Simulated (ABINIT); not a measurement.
# H6PbCBr3N (Pm): G0W0 with ABINIT, start to end, part 3 of 3

Aim: the G0W0 gap of H6PbCBr3N (Pm) on PBEsol, step by step.

ABINIT 10.8.3; PBEsol and many-body steps on it, plane waves. Known limits of the many-body steps: not at the basis limit; no spin-orbit coupling; coarse k mesh.

So far. Step 4 (Empty states on the mesh, 2×2×2 mesh, 181 bands): On this mesh the gap is 2.005 eV. Step 5 (Screening, 2×2×2 mesh, 165 bands, screening to 89.8 eV): Local fields lower ε∞ by 12 %. On a Γ-centred mesh this coarse the value itself is usually too large, while a short band sum pulls it down.

**6. Self-energy, 2×2×2 mesh, 165 bands, screening to 89.8 eV**

The self-energy is evaluated for the states that the input lists, and the levels follow from it, in one-shot runs by the linearised quasiparticle equation.

This step: G0W0 on PBEsol, plane waves, norm-conserving pseudopotentials.

File run.abi:

```
acell 3*1.0 Angstrom
rprim 
  6.038531000000 -0.000000000000 -0.000000000000
  -0.000000000000 6.059680000000 0.000000000000
  -0.007679000000 0.000000000000 6.128174000000
ntypat 5
znucl 1 82 6 35 7
natom 12
typat 1 1 1 1 1 1 2 3 4 4 4 5
xred 
  0.218258000000 0.862101000000 0.968190000000
  0.177786000000 0.000000000000 0.198636000000
  0.825095000000 0.851944000000 0.061619000000
  0.869341000000 0.000000000000 0.811715000000
  0.825095000000 0.148056000000 0.061619000000
  0.218258000000 0.137899000000 0.968190000000
  0.475266000000 0.500000000000 0.477994000000
  0.897311000000 0.000000000000 0.988520000000
  0.430028000000 0.500000000000 0.972748000000
  0.434852000000 0.000000000000 0.512708000000
  0.966538000000 0.500000000000 0.440736000000
  0.140606000000 0.000000000000 0.032465000000
pp_dirpath "pseudos"
pseudos "H.upf, Pb.upf, C.upf, Br.upf, N.upf"
ecut 37
ngkpt 2 2 2
nshiftk 1
shiftk 0 0 0
kptopt 1
chksymbreak 0
istwfk *1
occopt 1
irdwfk 1
optdriver 4
nband 165
gwcalctyp 0
ecutsigx 37
symsigma 1
nkptgw 2
kptgw 
  0.5000000000 0.5000000000 0.5000000000
  0.0000000000 0.0000000000 0.0000000000
bdgw 
  43 46
  43 46
ecuteps 3.3
irdscr 1
ppmodel 1
indata_prefix "in"
outdata_prefix "out"
tmpdata_prefix "tmp"
```

Command:

```console
$ OMP_NUM_THREADS=1 mpirun -n 8 abinit run.abi > log
```

Numbers of over 12 decimals in the logs are rounded to 6 here.

The program printed:

```text
.Version 10.8.3 of ABINIT. v10.8.2 released Aug 2026.

 Symmetries : space group Pm (#  6); Bravais mP (primitive monocl.)
[... echo of the input left out ...]
== DATASET  1 ==================================================================
-   mpi_nproc: 8, omp_nthreads: 1 (-1 if OMP is not activated)

--- !DatasetInfo
iteration_state: {dtset: 1, }
dimensions: {natom: 12, nkpt: 8, mband: 165, nsppol: 1, nspinor: 1, nspden: 1, mpw: 16306, }
cutoff_energies: {ecut:  37.0, pawecutdg:  -1.0, }
electrons: {nelect:   8.80000000E+01, charge:   0.00000000E+00, occopt:   1.00000000E+00, tsmear:   1.00000000E-02, }

 SIGMA: Calculation of the GW corrections

 Based on a program developped by R.W. Godby, V. Olevano, G. Onida, and L. Reining.
 Incorporated in ABINIT by V. Olevano, G.-M. Rignanese, and M. Torrent.
.Using double precision arithmetic ; gwpc =  8

[... cell and pseudopotentials left out ...]
--------------------------------------------------------------------------------

 ==== K-mesh for the wavefunctions ====
 Number of points in the irreducible wedge :     8
[... list of points left out ...]
 Together with  2 symmetry operations and time-reversal symmetry
 yields     8 points in the full Brillouin Zone.

 ==== Q-mesh for screening function ====
 Number of points in the irreducible wedge :     8
[... list of points left out ...]
 Together with  2 symmetry operations and time-reversal symmetry
 yields     8 points in the full Brillouin Zone.

 vcoul_init : cutoff-mode = AUXILIARY_FUNCTION
 q-points for optical limit:   1
     1)      0.000010    0.000020    0.000030
 setmesh: FFT mesh size selected  =    64x   64x   64
          total number of points  =       262144

 Number of electrons calculated from density =   88.0000; Expected =   88.0000
 average of density, n =  0.058153
 r_s =    1.6012
 omega_plasma =   23.2618 [eV]

 === KS Band Gaps ===
  >>>> For spin  1
   Minimum direct gap =   2.0047 [eV], located at k-point      :   0.5000  0.5000  0.5000
   Fundamental gap    =   2.0047 [eV], Top of valence bands at :   0.5000  0.5000  0.5000
                                       Bottom of conduction at :   0.5000  0.5000  0.5000
 SIGMA fundamental parameters:
 PLASMON POLE MODEL  1
 number of plane-waves for SigmaX                16279
 number of plane-waves for SigmaC and W            453
 number of plane-waves for wavefunctions         16279
 number of bands                                   165
 number of independent spin polarizations            1
 number of spinorial components                      1
 number of k-points in IBZ                           8
 number of q-points in IBZ                           8
 number of symmetry operations                       2
 number of k-points in BZ                            8
 number of q-points in BZ                            8
 number of frequencies for dSigma/dE                 9
 frequency step for dSigma/dE [eV]                0.25
 number of omega for Sigma on real axis              0
 max omega for Sigma on real axis  [eV]           0.00
 zcut for avoiding poles [eV]                     0.10

 EPSILON^-1 parameters (SCR file):
 dimension of the eps^-1 matrix on file            453
 dimension of the eps^-1 matrix used               453
 number of plane-waves for wavefunctions         16279
 number of bands                                   165
 number of q-points in IBZ                           8
 number of frequencies                               2
 number of real frequencies                          1
 number of imag frequencies                          1

 matrix elements of self-energy operator (all in [eV])

 Perturbative Calculation

--- !SelfEnergy_ee
iteration_state: {dtset: 1, }
kpoint     : [   0.500,    0.500,    0.500, ]
spin       : 1
KS_gap     :    2.005
QP_gap     :    3.833
Delta_QP_KS:    1.828
data: !SigmaeeData |
     Band     E0 <VxcDFT>   SigX SigC(E0)      Z dSigC/dE  Sig(E)    E-E0       E
       43  -0.462 -14.394 -19.340   3.069   0.787  -0.270 -15.872  -1.478  -1.939
       44   0.350 -15.279 -18.521   2.124   0.801  -0.249 -16.174  -0.895  -0.546
       45   2.354 -10.622  -6.649  -2.833   0.818  -0.222  -9.689   0.933   3.287
       46   2.367 -10.597  -6.591  -2.841   0.819  -0.221  -9.643   0.954   3.322

--- !SelfEnergy_ee
iteration_state: {dtset: 1, }
kpoint     : [   0.000,    0.000,    0.000, ]
spin       : 1
KS_gap     :    5.072
QP_gap     :    7.158
Delta_QP_KS:    2.086
data: !SigmaeeData |
     Band     E0 <VxcDFT>   SigX SigC(E0)      Z dSigC/dE  Sig(E)    E-E0       E
       43  -0.683 -14.002 -18.932   3.075   0.785  -0.273 -15.459  -1.457  -2.141
       44  -0.665 -14.012 -18.929   3.071   0.785  -0.274 -15.461  -1.449  -2.114
       45   4.408  -7.707  -3.909  -3.040   0.840  -0.190  -7.070   0.637   5.044
       46   5.519 -11.746  -7.688  -3.040   0.804  -0.244 -10.928   0.818   6.337

== END DATASET(S) ==============================================================
================================================================================

 -outvars: echo values of variables after computation  --------
           etotal      0.0000000000E+00
            nband         165
             nkpt           8
          spgroup           6
 [... the other variables as echoed above ...]

 Calculation completed.
```

It took 21 s on 8 MPI ranks of Arm Neoverse V1, shared host; peak memory 3.9 GiB; 2.8 min of CPU time.

This step gave:

```
G0W0 gap on the points computed              : 3.833 eV
starting gap on the mesh                     : 2.005 eV
k of the valence top                         : 0.5, 0.5, 0.5
k of the conduction bottom                   : 0.5, 0.5, 0.5
Z at the valence top                         : 0.801
Z at the conduction bottom                   : 0.818
least direct G0W0 gap on the computed points : 3.833 eV
```

The gap on the mesh goes from 2.00 eV to 3.83 eV, a correction of +1.83 eV.

Limits: finite bands, cutoff and mesh; no spin-orbit coupling; coarse k mesh. v1 is the top filled band, c1 the lowest empty one. Levels before and after the correction, in eV, zero at the valence-band top of each column:

```tsv
	conduction bottom	valence top
Kohn-Sham	2.00	0.00
G0W0	3.83	0.00
```

```tsv
	level	energy (eV)
Kohn-Sham	(0.5 0.5 0.5) v2	-0.811
Kohn-Sham	(0.5 0.5 0.5) v1	0.000
Kohn-Sham	(0.5 0.5 0.5) c1	2.005
Kohn-Sham	(0.5 0.5 0.5) c2	2.017
G0W0	(0.5 0.5 0.5) v2	-1.393
G0W0	(0.5 0.5 0.5) v1	0.000
G0W0	(0.5 0.5 0.5) c1	3.833
G0W0	(0.5 0.5 0.5) c2	3.868
```

**7. Where the time went**

Times are wall times on 8 MPI ranks of Arm Neoverse V1, shared host, good to a factor of about two.

```tsv
step	time	share	memory (GiB)
ground state	3.7 min	34 %	1.5
bands along the symmetry lines	86 s	13 %	1.2
empty states on the mesh	2.5 min	23 %	1.1
screening	2.8 min	26 %	8.4
self-energy	21 s	3 %	3.9
```

**8. Outcome**

| Item | Value |
| --- | --- |
| PBEsol gap | 2.00 eV, direct |
| G0W0 gap on the mesh | 3.83 eV |
| GW settings | 2×2×2 mesh, 165 bands, screening to 89.8 eV, Godby-Needs plasmon pole |
| known limits | not at the basis limit; no spin-orbit coupling; coarse k mesh |

What this shows: G0W0 moves the gap on the mesh from 2.00 eV to 3.83 eV (+1.83 eV), with Z of 0.80 and 0.82 at the edges. Local fields lower the RPA ε∞ on this mesh from 7.34 to 6.43; a Γ-centred mesh this coarse tends to raise both, most where the direct gap is narrow, while a short band sum lowers them. Only 2 of the mesh's irreducible points were corrected, so a valley elsewhere could overtake. Bands and cutoff are finite, so the gap is not at the basis limit. The miss can reach some tenths of an eV and take either sign; the mesh is an error of its own. In the G0W0 run levels were corrected at 2 k points alone, so a gap called «on the mesh» is the least over those, and an edge elsewhere would be missed. The 2×2×2 mesh is coarse for this cell, which bears on the long-range parts of exchange and screening. Where an edge is built on 6p states of lead, bismuth or thallium, scalar-relativistic gaps usually stand too wide, by a few tenths to over one eV. The many-body steps are scalar-relativistic: spin-orbit coupling is not in them.

[Paths, hosts, dates, memory and timing lines, banners, echoed tables and standing remarks are left out of the program output.]

[Logs are printed without paths, hosts, clocks, repeated set-up lines and the standing remarks that a program may print on its own settings, such as how far it seeks lower states.]

[Runs of the session that timed out or met a known fault of the program may be left out.]

[Hosts, paths, dates, database ids (printed as entryN), source tags and the programs' standing remarks are cut or masked in the printed files.]

[G0W0 gaps are taken among the corrected bands and points alone; a level outside them can change the order at an edge.]

[Where the unnamed code stands beside ABINIT at settings called matched, ABINIT's density can come from a denser mesh and the files from another edition; pairs whose starting gaps differed by over 0.03 eV were left out, so agreement reads better than it is.]
